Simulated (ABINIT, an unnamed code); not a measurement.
Planning a run of ABINIT 10.8.3 on LiBr (P6_3mc). The input:

```
acell 3*1.0 Angstrom
rprim 
  4.139870978409 -0.000000000002 0.000000000000
  -2.069935489203 3.585233435693 0.000000000000
  0.000000000000 0.000000000000 6.693291490000
ntypat 2
znucl 3 35
natom 4
typat 1 1 2 2
xred 
  0.666666666667 0.333333333333 0.876875240000
  0.333333333333 0.666666666667 0.376875240000
  0.666666666667 0.333333333333 0.498122760000
  0.333333333333 0.666666666667 0.998122760000
pp_dirpath "pseudos"
pseudos "Li.upf, Br.upf"
ecut 33
ngkpt 3 3 2
nshiftk 1
shiftk 0 0 0
kptopt 1
chksymbreak 0
istwfk *1
occopt 1
irdwfk 1
optdriver 3
nband 171
ecuteps 6.5
inclvkb 2
awtr 1
symchi 1
indata_prefix "in"
outdata_prefix "out"
tmpdata_prefix "tmp"
```

```sh
OMP_NUM_THREADS=1 mpirun -n 4 abinit run.abi > log
```

How long will it take on 4 MPI ranks of Arm Neoverse V1, shared host, and how much memory?

It took 34 s; on shared hardware allow 17 s to 68 s. Peak host memory was 1.0 GiB.

[Paths, hosts, dates, memory and timing lines, banners, echoed tables and standing remarks are left out of the program output.]

[Logs are printed without paths, hosts, clocks, repeated set-up lines and the standing remarks that a program may print on its own settings, such as how far it seeks lower states.]

[Runs of the session that timed out or met a known fault of the program may be left out.]

[Hosts, paths, dates, database ids (printed as entryN), source tags and the programs' standing remarks are cut or masked in the printed files.]

[G0W0 gaps are taken among the corrected bands and points alone; a level outside them can change the order at an edge.]

[Where the unnamed code stands beside ABINIT at settings called matched, ABINIT's density can come from a denser mesh and the files from another edition; pairs whose starting gaps differed by over 0.03 eV were left out, so agreement reads better than it is.]
